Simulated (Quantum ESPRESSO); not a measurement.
# Carriers in LaN

How do electrons and holes move in LaN? Find the band edges, their curvature and the transport coefficients against doping.

Program: Quantum ESPRESSO 7.5. Level of theory: DFT LDA, scalar-relativistic, plane waves, GBRV ultrasoft pseudopotentials. Results are calculated unless marked as measured.

Report form: the programs' logs are mostly left out.

## Step 1: Starting point

It takes space group P4/nmm (No. 129, tetragonal). Conventional cell: a = 4.458 Å, b = 4.458 Å, c = 3.756 Å, α = 90.00°, β = 90.00°, γ = 90.00°. La has 4 N at 2.44 Å nearest. Nearest to N lie 4 La at 2.44 Å. Farther neighbours and most contacts between anions are not listed.

## Step 2: A first look on a coarse mesh

A cheap first run: it tells metal from semiconductor and sets the mesh and the occupations of what follows.

probe.in

```
&control
   calculation = 'scf'
   prefix = 'x'
   outdir = './tmp'
   pseudo_dir = './pseudo'
   tprnfor = .true.
   tstress = .true.
   verbosity = 'high'
/
&system
   ibrav = 0
   nat = 4
   ntyp = 2
   ecutwfc = 45.0
   ecutrho = 270.0
   occupations = 'smearing'
   smearing = 'gaussian'
   degauss = 0.01
/
&electrons
   conv_thr = 1.0d-07
   mixing_beta = 0.7
   electron_maxstep = 100
/
ATOMIC_SPECIES
 La    138.9055  La.upf
 N      14.0070  N.upf
CELL_PARAMETERS angstrom
     4.458485000    0.000000000    0.000000000
     0.000000000    4.458485000    0.000000000
     0.000000000    0.000000000    3.756109000
ATOMIC_POSITIONS crystal
 La     0.500000000   0.000000000   0.261490000
 La     0.000000000   0.500000000   0.738510000
 N      0.500000000   0.500000000   0.000000000
 N      0.000000000   0.000000000   0.000000000
K_POINTS automatic
 4 4 6 0 0 0
```

Run with:

```bash
$ OMP_NUM_THREADS=1 mpirun -n 4 pw.x -nk 4 -in probe.in > probe.out
```

It took 12 s on 4 MPI ranks of Intel Xeon Platinum 8488C (Sapphire Rapids), shared host; peak memory 0.16 GiB.

A gap read on the k-mesh alone can miss the band edges.

This step gave:

```
free energy                  : -3334.8400 eV
energy per atom              : -833.7100 eV
volume per atom              : 18.67 Å³
pressure                     : -6.321 GPa
gap on the ground-state mesh : 1.597 eV
```

Force by atom:

```csv
atom,x (eV/Å),y (eV/Å),z (eV/Å),size
La1,0.000,0.000,-0.209,0.209
La2,0.000,0.000,0.209,0.209
N3,0.000,0.000,0.000,0.000
N4,0.000,0.000,0.000,0.000
```

The cell starts stretched (-6.3 GPa), and the mesh shows a gap of 1.60 eV.

## Step 3: Relaxation

Band edges move by tens of meV for each per cent of volume, so cell and ions are relaxed before anything is read from the bands.

relax.in

```
&control
   calculation = 'vc-relax'
   prefix = 'x'
   outdir = './tmp'
   pseudo_dir = './pseudo'
   tprnfor = .true.
   tstress = .true.
   forc_conv_thr = 2.0d-05
   etot_conv_thr = 1.0d-07
   nstep = 40
/
&system
   ibrav = 0
   nat = 4
   ntyp = 2
   ecutwfc = 45.0
   ecutrho = 270.0
   occupations = 'fixed'
   nbnd = 18
/
&electrons
   conv_thr = 1.0d-11
   mixing_beta = 0.7
   electron_maxstep = 100
/
&ions
/
&cell
   press_conv_thr = 0.1
/
ATOMIC_SPECIES
 La    138.9055  La.upf
 N      14.0070  N.upf
CELL_PARAMETERS angstrom
     4.458485000    0.000000000    0.000000000
     0.000000000    4.458485000    0.000000000
     0.000000000    0.000000000    3.756109000
ATOMIC_POSITIONS crystal
 La     0.500000000   0.000000000   0.261490000
 La     0.000000000   0.500000000   0.738510000
 N      0.500000000   0.500000000   0.000000000
 N      0.000000000   0.000000000   0.000000000
K_POINTS automatic
 6 6 6 0 0 0
```

Run with:

```bash
$ OMP_NUM_THREADS=1 mpirun -n 4 pw.x -nk 4 -in relax.in > relax.out
```

Wall time 2.6 min (4 MPI ranks); peak memory 0.18 GiB; 10 min of CPU time.

Relaxation path:

```csv
step,energy less that of the first step (eV),largest force (eV/Å),volume (Å³)
1,0.0000,0.2211,74.66
2,-0.0661,0.2168,72.30
3,-0.0836,0.4287,70.66
4,-0.0938,0.4144,69.84
5,-0.1063,0.3180,69.03
6,-0.1194,0.1354,68.07
7,-0.1254,0.0353,67.42
8,-0.1269,0.0625,67.42
9,-0.1277,0.0437,67.48
10,-0.1279,0.0160,67.48
11,-0.1279,0.0010,67.47
12,-0.1279,0.0000,67.46
13,-0.1256,0.0003,67.46
```

```csv
"conventional cell, symmetrised",before,after,change
a (Å),4.458,4.359,-2.2 %
b (Å),4.458,4.359,-2.2 %
c (Å),3.756,3.550,-5.5 %
volume (Å³/atom),18.67,16.87,-9.6 %
```

The atoms that moved most (Å, as changes of fractional coordinates times the final cell):

```csv
atom,dx,dy,dz,length
La1,0.000,0.000,0.082,0.082
La2,0.000,0.000,-0.082,0.082
```

Numbers from this step:

| Property | Result |
| --- | --- |
| free energy | -3334.9595 eV |
| energy per atom | -833.7399 eV |
| volume per atom | 16.87 Å³ |
| pressure | 0.04533 GPa |
| gap on the ground-state mesh | 1.176 eV |

The relaxation ends with a largest force of 3.0e-4 eV/Å.

## Step 4: Ground state

The self-consistent density of the unstrained cell, on which its band runs build.

scf.in

```
&control
   calculation = 'scf'
   prefix = 'x'
   outdir = './tmp'
   pseudo_dir = './pseudo'
   tprnfor = .true.
   tstress = .true.
/
&system
   ibrav = 0
   nat = 4
   ntyp = 2
   ecutwfc = 45.0
   ecutrho = 270.0
   occupations = 'fixed'
   nbnd = 18
/
&electrons
   conv_thr = 1.0d-12
   mixing_beta = 0.7
   electron_maxstep = 100
/
ATOMIC_SPECIES
 La    138.9055  La.upf
 N      14.0070  N.upf
CELL_PARAMETERS angstrom
     4.359285143    0.000000000    0.000000000
     0.000000000    4.359285143    0.000000000
     0.000000000    0.000000000    3.550002378
ATOMIC_POSITIONS crystal
 La     0.500000000   0.000000000   0.284665399
 La     0.000000000   0.500000000   0.715334601
 N      0.500000000   0.500000000   0.000000000
 N      0.000000000   0.000000000   0.000000000
K_POINTS automatic
 6 6 6 0 0 0
```

Run with:

```bash
$ OMP_NUM_THREADS=1 mpirun -n 4 pw.x -nk 4 -in scf.in > scf.out
```

Wall time 17 s (4 MPI ranks); peak memory 0.16 GiB; 67 s of CPU time.

At this level the gap is 1.18 eV on the k-mesh of the self-consistent run, which can miss the band edges.

## Step 5: Band mesh and path

A mesh of 14×14×16 points at fixed density shows where the extrema lie and feeds the interpolation.

nscf.in, as its differences from scf.in of step 4:

```diff
@@ -1,3 +1,4 @@
 &control
-   calculation = 'scf'
+  verbosity = 'high'
+   calculation = 'nscf'
    prefix = 'x'
@@ -5,6 +6,5 @@
    pseudo_dir = './pseudo'
-   tprnfor = .true.
-   tstress = .true.
 /
 &system
+  nbnd = 26
    ibrav = 0
@@ -15,5 +15,6 @@
    occupations = 'fixed'
-   nbnd = 18
 /
 &electrons
+  diago_full_acc = .true.
+  diago_thr_init = 1.0d-9
    conv_thr = 1.0d-12
@@ -35,2 +36,2 @@
 K_POINTS automatic
- 6 6 6 0 0 0
+ 14 14 16 0 0 0
```

Run with:

```bash
$ OMP_NUM_THREADS=1 mpirun -n 4 pw.x -nk 4 -in nscf.in > nscf.out
```

Run time: 65 s. Hardware: 4 MPI ranks; peak memory 0.13 GiB; 4.3 min of CPU time.

This step gave:

```
gap on the band mesh : 1.173 eV
```

## Step 6: Bands along a path

Eigenvalues along a path through the zone show the dispersion between the points of the mesh.

A path through the symmetry points, for the eye.

bands.in, as its differences from nscf.in of step 5:

```diff
@@ -2,3 +2,3 @@
   verbosity = 'high'
-   calculation = 'nscf'
+   calculation = 'bands'
    prefix = 'x'
@@ -35,3 +35,12 @@
  N      0.000000000   0.000000000   0.000000000
-K_POINTS automatic
- 14 14 16 0 0 0
+K_POINTS crystal
+ 75
+   0.000000000  0.000000000  0.000000000 1
+   0.000000000  0.062500000  0.000000000 1
+   0.000000000  0.125000000  0.000000000 1
+   0.000000000  0.187500000  0.000000000 1
+   0.000000000  0.250000000  0.000000000 1
+   0.000000000  0.312500000  0.000000000 1
+   0.000000000  0.375000000  0.000000000 1
+   0.000000000  0.437500000  0.000000000 1
+      [... 67 more points cut here ...]
```

Run with:

```bash
$ OMP_NUM_THREADS=1 mpirun -n 4 pw.x -nk 4 -in bands.in > bands.out
```

Wall time 18 s (4 MPI ranks); peak memory 0.13 GiB.

The electronic bands at the labelled points (eV, zero at the Fermi or highest occupied level of the dense run; v1 is the highest filled band, c1 the lowest empty one):

```
    point     v4     v3     v2     v1    c1    c2    c3    c4
        Γ  -1.26  -1.18  -0.26  -0.26  1.17  2.29  2.52  3.08
  halfway  -1.50  -1.18  -0.69  -0.55  1.93  2.21  2.51  3.08
        X  -1.23  -1.23  -1.01  -1.01  2.12  2.12  2.76  2.76
  halfway  -1.75  -1.75  -0.90  -0.90  2.11  2.11  3.06  3.06
        M  -1.54  -1.54  -0.77  -0.77  1.86  1.86  2.77  2.77
  halfway  -1.77  -1.69  -1.59  -0.04  1.84  2.43  2.69  3.10
        Γ  -1.26  -1.18  -0.26  -0.26  1.17  2.29  2.52  3.08
  halfway  -2.01  -2.01  -0.84  -0.84  1.60  2.64  3.55  3.55
        Z  -2.44  -2.44  -1.58  -1.58  2.35  3.02  3.54  3.94
  halfway  -2.74  -2.18  -1.40  -0.79  2.98  3.52  3.55  3.59
        R  -2.15  -2.15  -1.33  -1.33  3.42  3.42  3.77  3.77
  halfway  -1.39  -1.39  -1.19  -1.19  3.20  3.20  3.38  3.38
        A  -1.29  -1.29  -1.21  -1.21  2.85  2.85  2.97  2.97
  halfway  -1.90  -1.67  -1.27  -0.71  3.05  3.42  3.54  3.60
        Z  -2.44  -2.44  -1.58  -1.58  2.35  3.02  3.54  3.94
jump to X  -1.23  -1.23  -1.01  -1.01  2.12  2.12  2.76  2.76
  halfway  -2.02  -2.02  -1.46  -1.46  2.87  2.87  3.46  3.46
        R  -2.15  -2.15  -1.33  -1.33  3.42  3.42  3.77  3.77
jump to M  -1.54  -1.54  -0.77  -0.77  1.86  1.86  2.77  2.77
  halfway  -1.42  -1.42  -1.07  -1.07  2.83  2.83  3.23  3.23
        A  -1.29  -1.29  -1.21  -1.21  2.85  2.85  2.97  2.97
```

The path shows an indirect gap of 1.17 eV (valence top between M and Γ, conduction bottom at Γ). The least direct gap is 1.43 eV.

## Step 7: Locating the extrema

An extremum need not lie on a mesh point. Small steps around each candidate give slope and curvature, and a Newton step moves towards the true extremum.

bands.in, as its differences from that of step 6:

```diff
@@ -36,11 +36,11 @@
 K_POINTS crystal
- 75
-   0.000000000  0.000000000  0.000000000 1
-   0.000000000  0.062500000  0.000000000 1
-   0.000000000  0.125000000  0.000000000 1
-   0.000000000  0.187500000  0.000000000 1
-   0.000000000  0.250000000  0.000000000 1
-   0.000000000  0.312500000  0.000000000 1
-   0.000000000  0.375000000  0.000000000 1
-   0.000000000  0.437500000  0.000000000 1
-      [... 67 more points cut here ...]
+ 38
+   0.357142857  0.357142857  0.000000000 1
+   0.392857143  0.357142857  0.000000000 1
+   0.357142857  0.392857143  0.000000000 1
+   0.357142857  0.357142857  0.029084080 1
+   0.382396671  0.382396671  0.000000000 1
+   0.382396671  0.331889044  0.000000000 1
+   0.382396671  0.357142857  0.020565550 1
+   0.382396671  0.357142857 -0.020565550 1
+      [... 30 more points cut here ...]
```

The job ended after 9.8 s (4 MPI ranks; peak memory 0.13 GiB).

## Step 8: Locating the extrema

bands.in, as its differences from that of step 7:

```diff
@@ -37,10 +37,10 @@
  38
-   0.357142857  0.357142857  0.000000000 1
-   0.392857143  0.357142857  0.000000000 1
-   0.357142857  0.392857143  0.000000000 1
-   0.357142857  0.357142857  0.029084080 1
-   0.382396671  0.382396671  0.000000000 1
-   0.382396671  0.331889044  0.000000000 1
-   0.382396671  0.357142857  0.020565550 1
-   0.382396671  0.357142857 -0.020565550 1
+   0.344827523  0.344827523  0.000000000 1
+   0.356732285  0.344827523  0.000000000 1
+   0.344827523  0.356732285  0.000000000 1
+   0.344827523  0.344827523  0.009694693 1
+   0.353245461  0.353245461  0.000000000 1
+   0.353245461  0.336409585  0.000000000 1
+   0.353245461  0.344827523  0.006855183 1
+   0.353245461  0.344827523 -0.006855183 1
       [... 30 more points cut here ...]
```

Run time: 8.7 s. Hardware: 4 MPI ranks; peak memory 0.13 GiB.

## Step 9: Curvature at the band edges

Central differences along 13 directions give the curvature at each extremum. Two step lengths are used, which the caption names.

bands.in, as its differences from that of step 8:

```diff
@@ -36,11 +36,11 @@
 K_POINTS crystal
- 38
-   0.344827523  0.344827523  0.000000000 1
-   0.356732285  0.344827523  0.000000000 1
-   0.344827523  0.356732285  0.000000000 1
-   0.344827523  0.344827523  0.009694693 1
-   0.353245461  0.353245461  0.000000000 1
-   0.353245461  0.336409585  0.000000000 1
-   0.353245461  0.344827523  0.006855183 1
-   0.353245461  0.344827523 -0.006855183 1
-      [... 30 more points cut here ...]
+ 159
+   0.000000000  0.000000000  0.000000000 1
+   0.005550414  0.000000000  0.000000000 1
+   0.000000000  0.005550414  0.000000000 1
+   0.000000000  0.000000000  0.004520003 1
+   0.003924736  0.003924736  0.000000000 1
+   0.003924736 -0.003924736  0.000000000 1
+   0.003924736  0.000000000  0.003196125 1
+   0.003924736  0.000000000 -0.003196125 1
+      [... 151 more points cut here ...]
```

The job ended after 29 s (4 MPI ranks; peak memory 0.13 GiB; 1.9 min of CPU time).

This step gave:

- gap: 1.165 eV
- least direct gap at the extrema: 1.434 eV

Principal masses from central differences at 0.008 and 0.03 1/Å; none where several bands meet, where no mass tensor could be fitted or where the gap at the point is too small for a parabola; 0.04 and 0.08 1/Å away from Γ, extrapolated to zero step, since the plane-wave count jumps with k. Band extrema:

| band | point | k1 | k2 | k3 | valleys in the zone | degeneracy | E - E_VBM (eV) | direct gap there (eV) | m1 (m_e) | m2 (m_e) | m3 (m_e) | DOS mass of one valley (m_e) | conductivity mass (m_e) | non-parabolicity (1/eV) |
| --- | --- | --- | --- | --- | --- | --- | --- | --- | --- | --- | --- | --- | --- | --- |
| conduction | Γ | 0 | 0 | 0 | 1 | 1 | 1.165 | 1.434 | 0.394 | 0.394 | 1.65 | 0.635 | 0.528 | - |
| conduction | Γ-M 0.69 | 0.3453 | 0.3453 | 0 | 4 | 1 | 1.716 | 2.053 | 0.484 | 0.526 | 1.22 | 0.677 | 0.626 | - |
| valence | Γ-M 0.39 | 0.1932 | 0.1932 | 0 | 4 | 1 | 0 | 1.927 | 0.465 | 0.984 | 1.09 | 0.793 | 0.734 | - |

Cartesian directions of the cell. Directional masses, by row:

```csv
band,point,branch from the edge,offset from the edge (eV),m along 100 (m_e),m along 010 (m_e),m along 001 (m_e),m along 110 (m_e),m along 101 (m_e),m along 011 (m_e),m along 111 (m_e)
conduction,Γ,1,0,0.394,0.394,1.64,0.394,0.637,0.637,0.527
conduction,Γ-M 0.69,1,0,0.693,0.693,0.526,1.22,0.598,0.598,0.846
valence,Γ-M 0.39,1,0,0.631,0.631,1.09,0.984,0.799,0.799,1.02
```

The band alignment (eV, zero at the valence-band maximum):

```
                     energy (eV)
       conduction Γ         1.17
conduction Γ-M 0.69         1.72
   valence Γ-M 0.39         0.00
```

The refined gap is 1.165 eV, 11 meV under the value on the ground-state mesh, which misses an extremum. Spin–orbit coupling is left out, and with these heavy atoms it can move the edges and change the masses.

[end of part 1 of 2]

[Launcher and loader lines and one remark on files are left out of these logs.]

[Logs are printed without paths, hosts, clocks, repeated set-up lines and the standing remarks that a program may print on its own settings, such as how far it seeks lower states.]

[Hosts, paths, dates, database ids (printed as entryN), source tags and the programs' standing remarks are cut or masked in the printed files.]
